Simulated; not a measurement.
Rows from a G0W0 calculation on Mg2Ge (Fm-3m) (G0W0 on PBE, plane waves, PAW; PAW set soft_1; 4×4×4 mesh, 68 empty bands, screening to 60 eV, PAW set soft_1 files), in eV. Spin-orbit coupling is left out.

The database entry behind the starting cell differs from later determinations by our own check (0.1 to 0.3 % short, probably kX units), so it need not match the best structure at ambient conditions.

```
row                        k  band  start       Σx  Σc at the solution      Vxc
  A  (0.000, -0.500, -0.500)    v1  4.910  -13.130               1.841  -10.930
  B                        Γ    v1  6.937  -13.116               1.087  -11.803
  C                        Γ    c2  9.725   -6.225              -3.915  -10.219
  D  (0.000, -0.500, -0.500)    c2  7.451   -6.692              -3.417  -10.216
  E                        Γ    c1  7.988   -7.998              -3.687  -12.070
  F  (0.000, -0.500, -0.500)    c1  7.043   -5.080              -3.340   -8.377
```

Give the quasiparticle energies and the shift of each level.

The quasiparticle equation reads E = start + Σx + Σc(E) − Vxc.

```
row  E (eV)  shift (eV)
  A   4.552      −0.359
  B   6.710      −0.227
  C   9.804      +0.079
  D   7.558      +0.107
  E   8.374      +0.386
  F   7.000      −0.043
```

Limits: not at the basis limit; mesh may overstate the screening; no spin-orbit coupling; coarse k mesh.

Cost of the run (G0W0, PBE, Mg2Ge, 3 atoms, k-mesh 4×4×4, cutoff 420 eV, 68 empty bands, screening cutoff 60 eV, contour deformation): 2.4 s of wall time on 1 × NVIDIA GB200 (shared by up to 2 runs) with 24 threads of Arm Neoverse V2, shared host.

[Paths, hosts, dates, memory and timing lines, banners, echoed tables and standing remarks are left out of the program output.]

[Logs are printed without paths, hosts, clocks, repeated set-up lines and the standing remarks that a program may print on its own settings, such as how far it seeks lower states.]

[Runs of the session that timed out or met a known fault of the program may be left out.]

[Cells called generated may have been cut or substituted from an entry of the Crystallography Open Database or the Materials Project.]

[Hosts, paths, dates, database ids (printed as entryN), source tags and the programs' standing remarks are cut or masked in the printed files.]
